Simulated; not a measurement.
# Li2O (Fm-3m): converging a phonon calculation

How do the frequencies of Li2O (Fm-3m) move with q mesh, k mesh and cutoff?

Program: an electronic-structure code. Level of theory: DFT PBE, scalar-relativistic, plane waves, PAW. Results are calculated unless marked as measured.

Report form: the programs' logs are mostly left out.

## 1. Set-up

It takes space group Fm-3m (No. 225, cubic). The conventional cell has a = 4.626 Å, b = 4.626 Å, c = 4.626 Å, α = 90.00°, β = 90.00°, γ = 90.00°. Nearest to Li lie 4 O at 2.00 Å. Nearest to O lie 8 Li at 2.00 Å. Farther neighbours and most contacts between anions are not listed.

## 2. Relaxing to small forces for the phonons

Phonons need a cell at rest on their own settings, so the relaxation is repeated with tight tolerances on forces and stress on the k mesh and occupations of the first response run.

input.yaml

```yaml
crystal:
  lattice:
    - [0.0, 2.3130253884, 2.3130253884]
    - [2.3130253884, 0.0, 2.3130253884]
    - [2.3130253884, 2.3130253884, 0.0]
  atoms:
    - { symbol: Li, position: [0.25, 0.25, 0.25] }
    - { symbol: Li, position: [0.75, 0.75, 0.75] }
    - { symbol: O, position: [0.0, 0.0, 0.0] }
kpoints:
  mp_grid: { grid: [8, 8, 8] }
hamiltonian:
  xc: pbe
scf:
  occupations: { method: fixed }
output:
  forces: true
  stress: true
  eigenvalues: true
relax:
  adjacent_minimum: "off"
  f_tol: 0.001
  max_steps: 60
  cell: { stress_tol: 0.01 }
```

Run with:

```bash
dft run input.yaml --threads 4 --pin off --max-ram 7168MiB --backend cpu --events-out ev --progress --plain --runs-dir out
```

The job ended after 0.51 s (4 threads of Arm Neoverse V2, shared host; peak memory 0.26 GiB; 1.4 s of CPU time).

Little changed from the start: no atom moved by 0.005 Å and no cell edge by 0.1 %.

Numbers from this step:

* pressure: 0.003770 GPa
* gap on the k-mesh: 4.984 eV
* volume per atom: 8.250 Å³
* direct gap on mesh: 5.235 eV

The forces vanish by symmetry and the pressure is 0.004 GPa, within the tolerances set. The cell now holds 8.25 Å³/atom.

## 3. Response at finite wavevector

Stability and thermal properties need the whole zone. Linear response on a 4×4×4 q mesh gives force constants as far as a supercell of that size would, and the tensors from the zone-centre run are typed in so that the long-range dipole term is interpolated apart.

input.yaml, the sections that differ from step 2:

```yaml
output:
  eigenvalues: true
phonons:
  method: dfpt
  qmesh: [4, 4, 4]
  temperatures: { t_max: 1000, t_step: 50 }
  qpath:
    path:
      - [[0.0, 0.0, 0.0], [0.5, 0.0, 0.5], [0.625, 0.25, 0.625]]
      - [[0.375, 0.375, 0.75], [0.0, 0.0, 0.0], [0.5, 0.5, 0.5], [0.5, 0.25, 0.75], [0.5, 0.0, 0.5]]
    npoints: 10
  non_analytic_term:
    high_frequency_dielectric_tensor: [[2.916, 0.0, 0.0], [0.0, 2.916, 0.0], [0.0, 0.0, 2.916]]
    born_effective_charges:
      - { species: Li, tensor: [[0.9052, 0.0, 0.0], [0.0, 0.9052, 0.0], [0.0, 0.0, 0.9052]] }
      - { species: Li, tensor: [[0.9052, 0.0, 0.0], [0.0, 0.9052, 0.0], [0.0, 0.0, 0.9052]] }
      - { species: O, tensor: [[-1.8105, 0.0, 0.0], [0.0, -1.8105, 0.0], [0.0, 0.0, -1.8105]] }
    source: "zone-centre run at this cell"
# crystal, kpoints, hamiltonian, scf: as in step 2
# relax: removed
```

Elapsed: 22 s, on 4 threads; peak memory 0.61 GiB; 83 s of CPU time.

Numbers from this step:

```yaml
sum_rule_residual_before_enforcement: 7.40e-5 eV/Å²
lowest_frequency_on_the_path: 0 cm⁻¹
point_group: m-3m
highest_frequency_on_the_path_or_at_a_solved_wavevector: 714.4 cm⁻¹
mean_frequency: 419.4 cm⁻¹
debye_temperature_second_moment: 819 K
logarithmic_mean_frequency: 394.7 cm⁻¹
highest_optical_mode_at_the_zone_centre_no_lo_to_term: 519.4 cm⁻¹
lowest_optical_zone_centre_mode: 422.2 cm⁻¹
lowest_mode_on_the_q_mesh_acoustic_modes_at_gamma_apart: 173.1 cm⁻¹
zero_point_energy_per_atom: 78 meV
heat_capacity_at_300_k: 17.84 J/(mol atoms K)
vibrational_entropy_at_300_k: 13.08 J/(mol atoms K)
```

Frequencies (cm⁻¹) solved at each irreducible wavevector; negative means imaginary. Frequencies by wavevector, by row:

| q in reciprocal lattice units | star | mode 1 | mode 2 | mode 3 | mode 4 | mode 5 | mode 6 | mode 7 | mode 8 | mode 9 |
| --- | --- | --- | --- | --- | --- | --- | --- | --- | --- | --- |
| 0 0 0 | 1 | 0 | 0 | 0 | 422.2 | 422.2 | 422.2 | 519.4 | 519.4 | 519.4 |
| 0 0 0.25 | 8 | 183.9 | 183.9 | 257.8 | 424.7 | 424.7 | 497.2 | 497.2 | 519.7 | 652 |
| 0 0 -0.5 | 4 | 275 | 275 | 394.2 | 440.1 | 440.1 | 452.9 | 452.9 | 554.7 | 557.3 |
| 0 0.25 0.25 | 6 | 173.1 | 173.1 | 326.9 | 396.9 | 396.9 | 398.5 | 547.3 | 547.3 | 699.7 |
| 0 0.25 -0.5 | 24 | 275.2 | 292.7 | 313.3 | 369.4 | 375.3 | 442.8 | 536.5 | 563.6 | 659.1 |
| 0 0.25 -0.25 | 12 | 220 | 284.6 | 369.1 | 397.1 | 407.3 | 442.8 | 477.7 | 579.8 | 628.1 |
| 0 -0.5 -0.5 | 3 | 215.1 | 260.5 | 260.5 | 356.5 | 356.5 | 460.1 | 573.5 | 573.5 | 714.4 |
| 0.25 -0.5 -0.25 | 6 | 233.1 | 244.4 | 362.4 | 409.5 | 409.5 | 451 | 451 | 625.2 | 648 |

Interpolated from a 4×4×4 q mesh, with the LO-TO term (at Γ the limit along the path; where Γ stands inside the path, tables give the limit on arrival). The phonon branches at the labelled points (cm⁻¹):

| point | branch 1 | branch 2 | branch 3 | branch 4 | branch 5 | branch 6 | branch 7 | branch 8 | branch 9 |
| --- | --- | --- | --- | --- | --- | --- | --- | --- | --- |
| Γ | 0 | 0 | 0 | 422 | 422 | 519 | 519 | 519 | 692 |
| halfway | 173 | 173 | 327 | 397 | 397 | 398 | 547 | 547 | 700 |
| X | 215 | 260 | 260 | 356 | 356 | 460 | 574 | 574 | 714 |
| halfway | 219 | 274 | 280 | 352 | 370 | 454 | 566 | 573 | 702 |
| U | 227 | 311 | 326 | 339 | 396 | 440 | 544 | 574 | 671 |
| jump to K | 227 | 311 | 326 | 339 | 396 | 440 | 544 | 574 | 671 |
| halfway | 184 | 235 | 306 | 399 | 451 | 452 | 479 | 557 | 649 |
| Γ | 0 | 0 | 0 | 422 | 422 | 519 | 519 | 519 | 692 |
| halfway | 184 | 184 | 258 | 425 | 425 | 497 | 497 | 520 | 652 |
| L | 275 | 275 | 394 | 440 | 440 | 453 | 453 | 555 | 557 |
| halfway | 288 | 296 | 332 | 371 | 419 | 455 | 480 | 590 | 619 |
| W | 233 | 244 | 362 | 410 | 410 | 451 | 451 | 625 | 648 |
| halfway | 222 | 254 | 325 | 359 | 374 | 449 | 540 | 590 | 691 |
| X | 215 | 260 | 260 | 356 | 356 | 460 | 574 | 574 | 714 |

Symmetry leaves 8 wavevectors to solve. The lowest mode among them, the acoustic zeros apart, lies at q = (0, 0.25, 0.25) and is real, 173 cm⁻¹.

## 4. Another q mesh, q mesh 2×2×2

The q mesh is changed to 2×2×2, to see how far the force constants must reach.

Edit input.yaml of step 3 so:

```diff
@@ -19,3 +19,3 @@
   method: dfpt
-  qmesh: [4, 4, 4]
+  qmesh: [2, 2, 2]
   temperatures: { t_max: 1000, t_step: 50 }
```

Wall time 4.1 s (4 threads); peak memory 0.44 GiB; 14 s of CPU time.

This step gave:

```
mean frequency                                        : 419.1 cm⁻¹
logarithmic mean frequency                            : 394.9 cm⁻¹
lowest mode on the q mesh (acoustic modes at Γ apart) : 215.1 cm⁻¹
zero-point energy per atom                            : 77.94 meV
heat capacity at 300 K                                : 17.86 J/(mol atoms K)
vibrational entropy at 300 K                          : 13.06 J/(mol atoms K)
```

Frequencies (cm⁻¹) solved at each irreducible wavevector; negative means imaginary. Frequencies by wavevector, by row:

| q in reciprocal lattice units | star | mode 1 | mode 2 | mode 3 | mode 4 | mode 5 | mode 6 | mode 7 | mode 8 | mode 9 |
| --- | --- | --- | --- | --- | --- | --- | --- | --- | --- | --- |
| 0 0 0 | 1 | 0 | 0 | 0 | 422.2 | 422.2 | 422.2 | 519.4 | 519.4 | 519.4 |
| 0 0 -0.5 | 4 | 275 | 275 | 394.2 | 440.1 | 440.1 | 452.9 | 452.9 | 554.7 | 557.3 |
| 0 -0.5 -0.5 | 3 | 215.1 | 260.5 | 260.5 | 356.5 | 356.5 | 460.1 | 573.5 | 573.5 | 714.4 |

Interpolated from a 2×2×2 q mesh, rough between the solved points, with the LO-TO term (at Γ the limit along the path; where Γ stands inside the path, tables give the limit on arrival). Phonon branches along the path, in cm⁻¹:

| point | branch 1 | branch 2 | branch 3 | branch 4 | branch 5 | branch 6 | branch 7 | branch 8 | branch 9 |
| --- | --- | --- | --- | --- | --- | --- | --- | --- | --- |
| Γ | 0 | 0 | 0 | 422 | 422 | 519 | 519 | 519 | 692 |
| halfway | 182 | 182 | 340 | 384 | 384 | 397 | 547 | 547 | 694 |
| X | 215 | 260 | 260 | 356 | 356 | 460 | 574 | 574 | 714 |
| halfway | 216 | 273 | 284 | 353 | 367 | 451 | 566 | 574 | 704 |
| U | 221 | 307 | 336 | 342 | 388 | 427 | 547 | 578 | 676 |
| jump to K | 221 | 307 | 336 | 342 | 388 | 427 | 547 | 578 | 676 |
| halfway | 188 | 240 | 320 | 382 | 450 | 455 | 479 | 558 | 644 |
| Γ | 0 | 0 | 0 | 422 | 422 | 519 | 519 | 519 | 692 |
| halfway | 190 | 190 | 268 | 423 | 423 | 496 | 496 | 518 | 649 |
| L | 275 | 275 | 394 | 440 | 440 | 453 | 453 | 555 | 557 |
| halfway | 281 | 304 | 322 | 369 | 416 | 462 | 473 | 600 | 616 |
| W | 212 | 258 | 360 | 402 | 402 | 450 | 450 | 636 | 652 |
| halfway | 214 | 259 | 327 | 358 | 369 | 443 | 540 | 594 | 694 |
| X | 215 | 260 | 260 | 356 | 356 | 460 | 574 | 574 | 714 |

The mean frequency is 419.1 cm⁻¹, -0.3 cm⁻¹ against the base run.

On this path the spectrum ends at 714 cm⁻¹ (at X). No branch goes imaginary on this path.

## 5. Another q mesh, k-mesh 9×9×9, q mesh 3×3×3

The q mesh is changed to 3×3×3, to see how far the force constants must reach; the k mesh is 9×9×9, against 8×8×8 in the base run, so that the q mesh divides it.

Edit input.yaml of step 4 so:

```diff
@@ -10,3 +10,3 @@
 kpoints:
-  mp_grid: { grid: [8, 8, 8] }
+  mp_grid: { grid: [9, 9, 9] }
 hamiltonian:
@@ -19,3 +19,3 @@
   method: dfpt
-  qmesh: [2, 2, 2]
+  qmesh: [3, 3, 3]
   temperatures: { t_max: 1000, t_step: 50 }
```

The job ended after 13 s (4 threads; peak memory 0.52 GiB; 50 s of CPU time).

This step gave:

```
gap on the k-mesh                                       : 5.083 eV
sum-rule residual before enforcement                    : 7.29e-5 eV/Å²
highest frequency on the path or at a solved wavevector : 711.1 cm⁻¹
mean frequency                                          : 419.2 cm⁻¹
logarithmic mean frequency                              : 394.3 cm⁻¹
lowest mode on the q mesh (acoustic modes at Γ apart)   : 216.2 cm⁻¹
zero-point energy per atom                              : 77.97 meV
heat capacity at 300 K                                  : 17.85 J/(mol atoms K)
vibrational entropy at 300 K                            : 13.10 J/(mol atoms K)
```

The mean frequency is 419.2 cm⁻¹, -0.2 cm⁻¹ against the base run, whose k mesh differs too.

## 6. Another k mesh, k-mesh 2×2×2, q mesh 2×2×2

The k mesh is changed to 2×2×2 on a small fixed q mesh, to find the coarsest that serves.

input.yaml, the sections that differ from step 5:

```yaml
kpoints:
  mp_grid: { grid: [2, 2, 2] }
phonons:
  method: dfpt
  dielectric: true
  rigid_motions: translations
  qmesh: [2, 2, 2]
  temperatures: { t_max: 1000, t_step: 50 }
  qpath:
    path:
      - [[0.0, 0.0, 0.0], [0.5, 0.0, 0.5], [0.625, 0.25, 0.625]]
      - [[0.375, 0.375, 0.75], [0.0, 0.0, 0.0], [0.5, 0.5, 0.5], [0.5, 0.25, 0.75], [0.5, 0.0, 0.5]]
    npoints: 10
# crystal, hamiltonian, scf, output: as in step 5
```

Wall time 3.7 s (4 threads); peak memory 0.34 GiB; 12 s of CPU time.

The run finished; it serves as a test, and its numbers are not taken as the result.

## 7. Another k mesh, k-mesh 4×4×4, q mesh 2×2×2

The k mesh is changed to 4×4×4 on a small fixed q mesh, to find the coarsest that serves.

Edit input.yaml of step 6 so:

```diff
@@ -10,3 +10,3 @@
 kpoints:
-  mp_grid: { grid: [2, 2, 2] }
+  mp_grid: { grid: [4, 4, 4] }
 hamiltonian:
```

It took 3.6 s on 4 threads; peak memory 0.34 GiB; 11 s of CPU time.

The run finished; it serves as a test, and its numbers are not taken as the result.

## 8. Another k mesh, k-mesh 6×6×6, q mesh 2×2×2

The k mesh is changed to 6×6×6 on a small fixed q mesh, to find the coarsest that serves.

Edit input.yaml of step 7 so:

```diff
@@ -10,3 +10,3 @@
 kpoints:
-  mp_grid: { grid: [4, 4, 4] }
+  mp_grid: { grid: [6, 6, 6] }
 hamiltonian:
```

Run time: 5.7 s. Hardware: 4 threads; peak memory 0.38 GiB.

A gap read on the k-mesh alone can miss the band edges.

Frequencies (cm⁻¹) solved at each irreducible wavevector; negative means imaginary. Frequencies by wavevector, by row:

| q in reciprocal lattice units | star | mode 1 | mode 2 | mode 3 | mode 4 | mode 5 | mode 6 | mode 7 | mode 8 | mode 9 |
| --- | --- | --- | --- | --- | --- | --- | --- | --- | --- | --- |
| 0 0 0 | 1 | 0 | 0 | 0 | 422.2 | 422.2 | 422.2 | 519.4 | 519.4 | 519.4 |
| 0 0 -0.5 | 4 | 275 | 275 | 394.2 | 440.1 | 440.1 | 452.9 | 452.9 | 554.7 | 557.4 |
| 0 -0.5 -0.5 | 3 | 215.1 | 260.5 | 260.5 | 356.5 | 356.5 | 460.1 | 573.5 | 573.5 | 714.4 |

The highest optical mode at the zone centre (no LO-TO term) is 519.4 cm⁻¹, +0.0 cm⁻¹ against the base run.

## 9. Another k mesh, q mesh 2×2×2

The k mesh is changed to 8×8×8 on a small fixed q mesh, to find the coarsest that serves.

Edit input.yaml of step 8 so:

```diff
@@ -10,3 +10,3 @@
 kpoints:
-  mp_grid: { grid: [6, 6, 6] }
+  mp_grid: { grid: [8, 8, 8] }
 hamiltonian:
```

Elapsed: 6 s, on 4 threads; peak memory 0.44 GiB; 21 s of CPU time.

Frequencies (cm⁻¹) solved at each irreducible wavevector; negative means imaginary. Frequencies by wavevector, by row:

| q in reciprocal lattice units | star | mode 1 | mode 2 | mode 3 | mode 4 | mode 5 | mode 6 | mode 7 | mode 8 | mode 9 |
| --- | --- | --- | --- | --- | --- | --- | --- | --- | --- | --- |
| 0 0 0 | 1 | 0 | 0 | 0 | 422.2 | 422.2 | 422.2 | 519.4 | 519.4 | 519.4 |
| 0 0 -0.5 | 4 | 275 | 275 | 394.2 | 440.1 | 440.1 | 452.9 | 452.9 | 554.7 | 557.3 |
| 0 -0.5 -0.5 | 3 | 215.1 | 260.5 | 260.5 | 356.5 | 356.5 | 460.1 | 573.5 | 573.5 | 714.4 |

The highest optical mode at the zone centre (no LO-TO term) is 519.4 cm⁻¹, +0.0 cm⁻¹ against the base run.

## 10. Another k mesh, k-mesh 12×12×12, q mesh 2×2×2

The k mesh is changed to 12×12×12 on a small fixed q mesh, to find the coarsest that serves.

Edit input.yaml of step 9 so:

```diff
@@ -10,3 +10,3 @@
 kpoints:
-  mp_grid: { grid: [8, 8, 8] }
+  mp_grid: { grid: [12, 12, 12] }
 hamiltonian:
```

Run time: 15 s. Hardware: 4 threads; peak memory 0.64 GiB.

Frequencies (cm⁻¹) solved at each irreducible wavevector; negative means imaginary. Frequencies by wavevector, by row:

| q in reciprocal lattice units | star | mode 1 | mode 2 | mode 3 | mode 4 | mode 5 | mode 6 | mode 7 | mode 8 | mode 9 |
| --- | --- | --- | --- | --- | --- | --- | --- | --- | --- | --- |
| 0 0 0 | 1 | 0 | 0 | 0 | 422.2 | 422.2 | 422.2 | 519.4 | 519.4 | 519.4 |
| 0 0 -0.5 | 4 | 275 | 275 | 394.2 | 440.1 | 440.1 | 452.9 | 452.9 | 554.7 | 557.3 |
| 0 -0.5 -0.5 | 3 | 215.1 | 260.4 | 260.4 | 356.5 | 356.5 | 460.1 | 573.5 | 573.5 | 714.4 |

The highest optical mode at the zone centre (no LO-TO term) is 519.4 cm⁻¹, +0.0 cm⁻¹ against the base run.

## 11. Side by side

Times are for 4 threads of Arm Neoverse V2, shared host. The runs compared:

| no. | k-mesh | lowest mode on the q mesh (acoustic modes at Γ apart) (cm⁻¹) | highest frequency on the path or at a solved wavevector (cm⁻¹) | time | memory (GiB) |
| --- | --- | --- | --- | --- | --- |
| 1 | 6×6×6 | 215.1 | 714.4 | 5.7 s | 0.38 |
| 2 | 8×8×8 | 215.1 | 714.4 | 6 s | 0.44 |
| 3 | 12×12×12 | 215.1 | 714.4 | 15 s | 0.64 |

The runs together. Phonon density of states against wavenumber; read off at these points; values in 1/cm⁻¹/cell:

| wavenumber (cm⁻¹) | 6×6×6 | 8×8×8 = 12×12×12 |
| --- | --- | --- |
| 5 | 0 | 0 |
| 35 | 1.0e-4 | 1.0e-4 |
| 75 | 4.9e-4 | 4.9e-4 |
| 105 | 0.00104 | 0.00104 |
| 145 | 0.00219 | 0.00219 |
| 175 | 0.00361 | 0.0036 |
| 205 | 0.00601 | 0.00601 |
| 235 | 0.0210 | 0.0210 |
| 245 | 0.0170 | 0.0170 |
| 265 | 0.0224 | 0.0224 |
| 275 | 0.0215 | 0.0215 |
| 305 | 0.0178 | 0.0178 |
| 345 | 0.0202 | 0.0202 |
| 375 | 0.0398 | 0.0398 |
| 415 | 0.0218 | 0.0218 |
| 435 | 0.0317 | 0.0317 |
| 445 | 0.0214 | 0.0214 |
| 475 | 0.0154 | 0.0154 |
| 515 | 0.0135 | 0.0135 |
| 545 | 0.0154 | 0.0154 |
| 575 | 0.0176 | 0.0176 |
| 615 | 0.0111 | 0.0111 |
| 645 | 0.0114 | 0.0114 |
| 685 | 0.0101 | 0.0101 |
| 715 | 5.7e-4 | 5.7e-4 |

(Part 1 of 2 ends here.)

[Logs are printed without paths, hosts, clocks, repeated set-up lines and the standing remarks that a program may print on its own settings, such as how far it seeks lower states.]

[Hosts, paths, dates, database ids (printed as entryN), source tags and the programs' standing remarks are cut or masked in the printed files.]
